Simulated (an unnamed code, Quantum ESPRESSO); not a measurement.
# The valence band of InAs as photoemission sees it, part 5 of 6

Wanted: projected DOS of InAs, weighted into photoemission and X-ray emission spectra, at several levels of theory.

What experiments report for this system:
- Spin–orbit splitting, valence-band spin-orbit splitting at Gamma: 0.38 eV (literature data; literature handbook value quoted for comparison with the calculation; temperature not stated). Quoted in “A single-source precursor approach to solution processed indium arsenide thin films”, 2016, pmc:5059786.

The unnamed code and Quantum ESPRESSO 7.5; DFT, PBE, plane-wave PAW, default files, scalar-relativistic (the session's first sound run).

So far. Step 2 (The base run): At this lattice the functional leaves a pressure of 4.3 GPa, which widens the bands against the functional's own equilibrium. At the Fermi level the DOS is 0.00 states/eV a cell, a small value. Step 5 (Quantum ESPRESSO: self-consistent run): The run ends at a pressure of 3.85 GPa.

The database entry behind the starting cell differs from later determinations by our own check (about 0.4 % short), so it need not match the best structure at ambient conditions.

## Step 7: Projected DOS and spectra

Level of this step: DFT, PBE, plane waves, ultrasoft GBRV pseudopotentials, scalar-relativistic (Quantum ESPRESSO).

projwfc.x splits the states by atom and shell, which the spectra need, since each shell has its own cross section.

Contents of projwfc.in:

```
&projwfc
  prefix = 'pes'
  outdir = './tmp'
  filpdos = 'pes'
  ngauss = 0
  degauss = 0.00735
  DeltaE = 0.05
  Emin = -23.16
  Emax = 18.84
/
```

Command:

```sh
$ OMP_NUM_THREADS=1 mpirun -n 4 projwfc.x -nk 4 -in projwfc.in > projwfc.out
```

Output:

```text
[banner, memory and clock lines left out]
Program PROJWFC v.7.5 starts

          URL

     ./tmp/pes.save/

     IMPORTANT: XC functional enforced from input :
     Exchange-correlation= PBE
                           (   1   4   3   4   0   0   0)
     Any further DFT definition will be discarded
     Please, verify this is what you really want

     G-vector sticks info

     Gaussian broadening (read from input): ngauss,degauss=   0    0.007350

     Calling projwave ....

  Problem Sizes
  natomwfc =           13
  nbnd     =           17
  nkstot   =          145
  npwx     =         1604
  nkb      =           36

     Atomic states used for projection
     (read from pseudopotential files):

     state #   1: atom   1 (In ), wfc  1 (l=2 m= 1)
     state #   2: atom   1 (In ), wfc  1 (l=2 m= 2)
     state #   3: atom   1 (In ), wfc  1 (l=2 m= 3)
     state #   4: atom   1 (In ), wfc  1 (l=2 m= 4)
     state #   5: atom   1 (In ), wfc  1 (l=2 m= 5)
     state #   6: atom   1 (In ), wfc  2 (l=0 m= 1)
     state #   7: atom   1 (In ), wfc  3 (l=1 m= 1)
     state #   8: atom   1 (In ), wfc  3 (l=1 m= 2)
     state #   9: atom   1 (In ), wfc  3 (l=1 m= 3)
     state #  10: atom   2 (As ), wfc  1 (l=0 m= 1)
     state #  11: atom   2 (As ), wfc  2 (l=1 m= 1)
     state #  12: atom   2 (As ), wfc  2 (l=1 m= 2)
     state #  13: atom   2 (As ), wfc  2 (l=1 m= 3)

 k =   0.0000000000  0.0000000000  0.0000000000
==== e(   1) =    -7.69767 eV ====
     psi = 0.327*[#   2]+0.327*[#   3]+0.327*[#   5]+0.006*[#  11]+0.006*[#  12]
          +0.006*[#  13]
    |psi|^2 = 1.000
==== e(   2) =    -7.69767 eV ====
     psi = 0.327*[#   2]+0.327*[#   3]+0.327*[#   5]+0.006*[#  11]+0.006*[#  12]
          +0.006*[#  13]
    |psi|^2 = 1.000
==== e(   3) =    -7.69767 eV ====
     psi = 0.327*[#   2]+0.327*[#   3]+0.327*[#   5]+0.006*[#  11]+0.006*[#  12]
          +0.006*[#  13]
    |psi|^2 = 1.000
==== e(   4) =    -7.57069 eV ====
     psi = 0.500*[#   1]+0.500*[#   4]
    |psi|^2 = 0.999
==== e(   5) =    -7.57069 eV ====
     psi = 0.500*[#   1]+0.500*[#   4]
    |psi|^2 = 0.999
==== e(   6) =    -5.20332 eV ====
     psi = 0.679*[#  10]+0.319*[#   6]
    |psi|^2 = 0.998
==== e(   7) =     6.52499 eV ====
     psi = 0.652*[#   6]+0.300*[#  10]
    |psi|^2 = 0.952
==== e(   8) =     6.70933 eV ====
     psi = 0.296*[#  11]+0.296*[#  12]+0.296*[#  13]+0.029*[#   7]+0.029*[#   8]
          +0.029*[#   9]+0.006*[#   2]+0.006*[#   3]+0.006*[#   5]
    |psi|^2 = 0.994
==== e(   9) =     6.70933 eV ====
     psi = 0.296*[#  11]+0.296*[#  12]+0.296*[#  13]+0.029*[#   7]+0.029*[#   8]
          +0.029*[#   9]+0.006*[#   2]+0.006*[#   3]+0.006*[#   5]
    |psi|^2 = 0.994
==== e(  10) =     6.70933 eV ====
     psi = 0.296*[#  11]+0.296*[#  12]+0.296*[#  13]+0.029*[#   7]+0.029*[#   8]
          +0.029*[#   9]+0.006*[#   2]+0.006*[#   3]+0.006*[#   5]
    |psi|^2 = 0.994
==== e(  11) =    10.61159 eV ====
     psi = 0.289*[#   7]+0.289*[#   8]+0.289*[#   9]+0.029*[#  11]+0.029*[#  12]
          +0.029*[#  13]
    |psi|^2 = 0.953
==== e(  12) =    10.61159 eV ====
     psi = 0.289*[#   7]+0.289*[#   8]+0.289*[#   9]+0.029*[#  11]+0.029*[#  12]
          +0.029*[#  13]
    |psi|^2 = 0.953
==== e(  13) =    10.61159 eV ====
     psi = 0.289*[#   7]+0.289*[#   8]+0.289*[#   9]+0.029*[#  11]+0.029*[#  12]
          +0.029*[#  13]
    |psi|^2 = 0.953
==== e(  14) =    14.25442 eV ====
     psi = 0.024*[#   6]+0.015*[#  10]
    |psi|^2 = 0.039
==== e(  15) =    16.45855 eV ====

    |psi|^2 = 0.001
==== e(  16) =    16.45855 eV ====

    |psi|^2 = 0.001
[...]
psi = 0.006*[#   7]+0.006*[#   8]+0.006*[#   9]
[...]
k =   0.0441941738  0.0441941738 -0.0441941738
[...]
psi = 0.327*[#   2]+0.327*[#   3]+0.327*[#   5]+0.005*[#  11]+0.005*[#  12]
          +0.005*[#  13]+0.003*[#  10]
[...]
psi = 0.327*[#   2]+0.327*[#   3]+0.327*[#   5]+0.006*[#  11]+0.006*[#  12]
          +0.006*[#  13]
[...]
psi = 0.327*[#   2]+0.327*[#   3]+0.327*[#   5]+0.006*[#  11]+0.006*[#  12]
          +0.006*[#  13]
[...]
psi = 0.499*[#   1]+0.499*[#   4]
[...]
psi = 0.499*[#   1]+0.499*[#   4]
[...]
psi = 0.673*[#  10]+0.309*[#   6]+0.003*[#   7]+0.003*[#   8]+0.003*[#   9]
          +0.002*[#  11]+0.002*[#  12]+0.002*[#  13]
[...]
psi = 0.320*[#   6]+0.168*[#  10]+0.147*[#  11]+0.147*[#  12]+0.147*[#  13]
          +0.015*[#   7]+0.015*[#   8]+0.015*[#   9]+0.003*[#   2]+0.003*[#   3]
          +0.003*[#   5]
[...]
psi = 0.292*[#  11]+0.292*[#  12]+0.292*[#  13]+0.034*[#   7]+0.034*[#   8]
          +0.034*[#   9]+0.005*[#   2]+0.005*[#   3]+0.005*[#   5]
[...]
psi = 0.292*[#  11]+0.292*[#  12]+0.292*[#  13]+0.034*[#   7]+0.034*[#   8]
          +0.034*[#   9]+0.005*[#   2]+0.005*[#   3]+0.005*[#   5]
[...]
+0.028*[#   7]+0.028*[#   8]+0.028*[#   9]+0.002*[#   2]+0.002*[#   3]
          +0.002*[#   5]
[...]
+0.041*[#  13]+0.013*[#   6]+0.002*[#  10]
[...]
+0.033*[#  13]
[...]
+0.033*[#  13]
[...]
psi = 0.002*[#   7]+0.002*[#   8]+0.002*[#   9]
[...]
psi = 0.002*[#   7]+0.002*[#   8]+0.002*[#   9]
[...]
psi = 0.005*[#   7]+0.005*[#   8]+0.005*[#   9]+0.001*[#   6]
[...]
k =   0.0883883476  0.0883883476 -0.0883883476
[...]
+0.004*[#  12]+0.004*[#  13]+0.002*[#   6]
[...]
+0.006*[#  13]+0.002*[#   1]+0.002*[#   4]
[...]
+0.006*[#  13]+0.002*[#   1]+0.002*[#   4]
[...]
+0.005*[#  11]+0.005*[#  12]+0.005*[#  13]+0.003*[#   2]+0.003*[#   3]
          +0.003*[#   5]
[...]
+0.025*[#   7]+0.025*[#   8]+0.025*[#   9]+0.004*[#   2]+0.004*[#   3]
          +0.004*[#   5]
[...]
+0.044*[#   9]+0.005*[#   2]+0.005*[#   3]+0.005*[#   5]
[...]
+0.044*[#   9]+0.005*[#   2]+0.005*[#   3]+0.005*[#   5]
[...]
+0.056*[#   7]+0.056*[#   8]+0.056*[#   9]
[...]
+0.068*[#  13]+0.047*[#   6]+0.011*[#  10]
[...]
+0.042*[#  13]
[...]
+0.042*[#  13]
[...]
+0.001*[#  11]+0.001*[#  12]+0.001*[#  13]
[...]
psi = 0.002*[#   7]+0.002*[#   8]+0.002*[#   9]+0.001*[#   6]
[...]
psi = 0.006*[#   7]+0.006*[#   8]+0.006*[#   9]
[...]
k =   0.1325825215  0.0441941738 -0.0441941738
[...]
psi = 0.498*[#   1]+0.498*[#   4]
[...]
psi = 0.499*[#   1]+0.499*[#   4]
[...]
psi = 0.001*[#   7]+0.001*[#   8]+0.001*[#   9]
[...]
psi = 0.004*[#   7]+0.004*[#   8]+0.004*[#   9]+0.002*[#   6]
[...]
k =   0.1767766953  0.0883883476 -0.0883883476
[...]
psi = 0.004*[#   7]+0.004*[#   8]+0.004*[#   9]+0.002*[#   6]
[...]
psi = 0.003*[#   7]+0.003*[#   8]+0.003*[#   9]
[...]
k =   0.2209708691  0.1325825215 -0.1325825215
[...]
+0.003*[#  12]+0.003*[#  13]
[...]
k =   0.2651650429  0.1767766953 -0.1767766953
[...]
k =   0.3093592168  0.2209708691 -0.2209708691
[...]
k =   0.3535533906  0.2651650429 -0.2651650429
[...]
+0.015*[#  12]+0.015*[#  13]
[...]
+0.066*[#  13]+0.002*[#   6]
[...]
+0.067*[#  13]+0.001*[#   6]
[...]
+0.011*[#  13]+0.006*[#   6]
[...]
+0.009*[#  13]+0.006*[#   6]
[...]
psi = 0.003*[#   7]+0.003*[#   8]+0.003*[#   9]
[...]
psi = 0.001*[#   7]+0.001*[#   8]+0.001*[#   9]
[...]
psi = 0.499*[#   1]+0.499*[#   4]
[...]
psi = 0.499*[#   1]+0.499*[#   4]
[...]
+0.051*[#  13]+0.005*[#   6]
[...]
psi = 0.002*[#   7]+0.002*[#   8]+0.002*[#   9]
[...]
psi = 0.002*[#   6]+0.002*[#   7]+0.002*[#   8]+0.002*[#   9]
[...]
psi = 0.002*[#   7]+0.002*[#   8]+0.002*[#   9]+0.001*[#   6]
[...]
psi = 0.498*[#   1]+0.498*[#   4]
[...]
psi = 0.500*[#   1]+0.500*[#   4]
[...]
+0.065*[#   9]+0.005*[#   2]+0.005*[#   3]+0.005*[#   5]
[...]
psi = 0.003*[#   7]+0.003*[#   8]+0.003*[#   9]
[...]
psi = 0.005*[#   7]+0.005*[#   8]+0.005*[#   9]
[...]
psi = 0.498*[#   1]+0.498*[#   4]
[...]
+0.075*[#   9]+0.004*[#   2]+0.004*[#   3]+0.004*[#   5]
[...]
+0.002*[#  12]+0.002*[#  13]
[...]
psi = 0.001*[#   7]+0.001*[#   8]+0.001*[#   9]
[...]
psi = 0.004*[#   7]+0.004*[#   8]+0.004*[#   9]+0.001*[#   6]
[...]
+0.083*[#   9]+0.004*[#   2]+0.004*[#   3]+0.004*[#   5]
[...]
+0.009*[#  12]+0.009*[#  13]
[...]
+0.088*[#   9]+0.003*[#   2]+0.003*[#   3]+0.003*[#   5]
[...]
+0.018*[#  12]+0.018*[#  13]
[...]
+0.091*[#   9]+0.003*[#   2]+0.003*[#   3]+0.003*[#   5]
[...]
+0.017*[#  12]+0.017*[#  13]
[...]
+0.092*[#   9]+0.003*[#   2]+0.003*[#   3]+0.003*[#   5]
[...]
k =  -0.2651650429 -0.4419417382  0.4419417382
[...]
+0.091*[#   9]+0.003*[#   2]+0.003*[#   3]+0.003*[#   5]
[...]
k =  -0.2209708691 -0.3977475644  0.3977475644
[...]
==== e(   5) =    -7.5
[... cut ...]
[...]
+0.050*[#  12]+0.050*[#  13]
[...]
k =  -0.7071067812  0.0883883476  0.0000000000
[...]
+0.002*[#   8]+0.002*[#   9]
[...]
psi = 0.499*[#   1]+0.499*[#   4]
[...]
+0.021*[#   3]+0.021*[#   5]
[...]
+0.003*[#   8]+0.003*[#   9]+0.002*[#   1]+0.002*[#   4]
[...]
+0.052*[#  12]+0.052*[#  13]
[...]
+0.092*[#  13]+0.016*[#  10]
[...]
+0.077*[#  13]+0.018*[#   6]
[...]
+0.002*[#  12]+0.002*[#  13]
[...]
psi = 0.005*[#   6]
[...]
k =   0.3535533906  0.1767766953  0.0000000000
[...]
+0.020*[#  12]+0.020*[#  13]
[...]
+0.010*[#  13]+0.007*[#   6]
[...]
psi = 0.002*[#   7]+0.002*[#   8]+0.002*[#   9]
[...]
k =   0.3977475644  0.2209708691 -0.0441941738
[...]
+0.003*[#   5]
[...]
+0.002*[#   5]
[...]
+0.003*[#   5]
[...]
+0.020*[#  12]+0.020*[#  13]
[...]
k =  -0.2651650429 -0.4419417382  0.6187184335
[...]
+0.010*[#  13]
[...]
+0.002*[#   5]
[...]
+0.108*[#   9]+0.048*[#   6]+0.016*[#  10]+0.002*[#   2]+0.002*[#   3]
[...]
+0.098*[#   9]+0.005*[#   6]+0.002*[#   2]+0.002*[#   3]+0.002*[#   5]
          +0.002*[#  10]
[...]
k =  -0.2209708691 -0.3977475644  0.5745242597
[...]
+0.020*[#   2]+0.020*[#   3]+0.020*[#   5]+0.006*[#  11]+0.006*[#  12]
          +0.006*[#  13]
[...]
+0.106*[#   9]+0.056*[#   6]+0.020*[#  10]+0.001*[#   2]+0.001*[#   3]
[...]
+0.103*[#   9]+0.003*[#   6]+0.002*[#   2]+0.002*[#   3]+0.002*[#   5]
          +0.001*[#   1]+0.001*[#   4]
[...]
+0.006*[#  12]+0.006*[#  13]
[...]
+0.025*[#  13]+0.013*[#   6]+0.005*[#  10]
[...]
k =  -0.1767766953 -0.3535533906  0.5303300859
[...]
+0.003*[#   8]+0.003*[#   9]+0.001*[#   6]
[...]
+0.003*[#  11]+0.003*[#  12]+0.003*[#  13]
[...]
+0.003*[#  11]+0.003*[#  12]+0.003*[#  13]
[...]
psi = 0.445*[#   1]+0.445*[#   4]+0.036*[#   2]+0.036*[#   3]+0.036*[#   5]

    |psi|^2 = 0.999
==== e(   5) =    -7.56204 eV ====
     psi = 0.469*[#   1]+0.469*[#   4]+0.020*[#   2]+0.020*[#   3]+0.020*[#   5]

    |psi|^2 = 1.000
==== e(   6) =    -3.44247 eV ====
     psi = 0.682*[#  10]+0.063*[#   6]+0.059*[#   7]+0.059*[#   8]+0.059*[#   9]
          +0.021*[#   2]+0.021*[#   3]+0.021*[#   5]+0.004*[#  11]+0.004*[#  12]
          +0.004*[#  13]
    |psi|^2 = 0.999
==== e(   7) =     1.05214 eV ====
     psi = 0.397*[#   6]+0.161*[#  11]+0.161*[#  12]+0.161*[#  13]+0.031*[#   7]
          +0.031*[#   8]+0.031*[#   9]+0.020*[#  10]
    |psi|^2 = 0.995
==== e(   8) =     3.94913 eV ====
     psi = 0.198*[#  11]+0.198*[#  12]+0.198*[#  13]+0.106*[#   7]+0.106*[#   8]
          +0.106*[#   9]+0.058*[#   6]+0.022*[#  10]+0.001*[#   1]+0.001*[#   2]
          +0.001*[#   3]+0.001*[#   4]+0.001*[#   5]
    |psi|^2 = 0.998
==== e(   9) =     5.04394 eV ====
     psi = 0.225*[#  11]+0.225*[#  12]+0.225*[#  13]+0.104*[#   7]+0.104*[#   8]
          +0.104*[#   9]+0.002*[#   2]+0.002*[#   3]+0.002*[#   5]+0.001*[#   6]
          +0.001*[#   1]+0.001*[#   4]
    |psi|^2 = 0.997
==== e(  10) =     9.52058 eV ====
     psi = 0.303*[#   6]+0.103*[#  10]+0.094*[#  11]+0.094*[#  12]+0.094*[#  13]
          +0.081*[#   7]+0.081*[#   8]+0.081*[#   9]
    |psi|^2 = 0.936
==== e(  11) =    10.76571 eV ====
     psi = 0.164*[#   7]+0.164*[#   8]+0.164*[#   9]+0.075*[#  11]+0.075*[#  12]
          +0.075*[#  13]+0.016*[#  10]+0.002*[#   6]
    |psi|^2 = 0.739
==== e(  12) =    12.51138 eV ====
     psi = 0.146*[#   7]+0.146*[#   8]+0.146*[#   9]+0.095
```

Numbers from this step:

* share of occupied states in no projected shell: 0.0015 of the occupied states in the window
* DOS at the Fermi level: 0.0084 states/eV/cell

Simulated valence spectra by photon energy, shown to 13 eV, since a deeper line would dwarf them at some energies; the 100 % can be that line's tail at the edge; this run's widths, added to any smearing of the DOS itself: Gaussian 0.6 eV, Lorentzian 0.1 eV. Table of intensity by binding energy, zero at the Fermi level; values in % of the maximum within 13 eV:

```csv
binding energy (eV),21.2 eV,40.8 eV,1486.7 eV,5950 eV,8047.8 eV
-1,0.647,0.829,0.552,0.297,0.252
0,7.30,4.19,4.28,2.35,1.95
1,66.8,32.6,37.8,21.9,18.4
2,99.9,46.6,57.8,35.9,30.9
3,73.0,34.5,44.4,29.5,26.0
4,13.6,9.65,12.9,11.0,10.6
5,25.5,17.0,25.8,23.9,23.7
6,39.2,21.9,37.7,36.1,36.1
7,0.862,2.77,1.59,1.05,0.985
8,0.349,3.39,1.52,0.845,0.764
9,0.295,5.39,2.71,1.80,1.69
10,6.14,74.4,72.2,71.4,71.2
11,4.53,53.1,54.8,55.6,55.9
12,-,25.4,15.2,12.2,11.9
```

Spectra as before, but with a recipe of its own (widths, and in some runs the light), which changes peak heights and what is resolved: Gaussian 0.6 eV, Lorentzian 0.1 eV plus 0 times the binding energy, unpolarised light, analyser at 54.7°, Fermi edge at 300 K; some photon energies differ too.

(Part 5 of 6 ends here.)

[Logs are printed without paths, hosts, clocks, repeated set-up lines and the standing remarks that a program may print on its own settings, such as how far it seeks lower states.]

[Hosts, paths, dates, database ids (printed as entryN), source tags and the programs' standing remarks are cut or masked in the printed files.]

[Maps of the electrostatic potential energy from the unnamed code leave out the sawtooth potential of an applied field or a dipole correction, so their vacuum need not be flat; work functions include it.]

[Peak lists hold at most the 14 tallest peaks of each spectrum; further lines can be left out.]
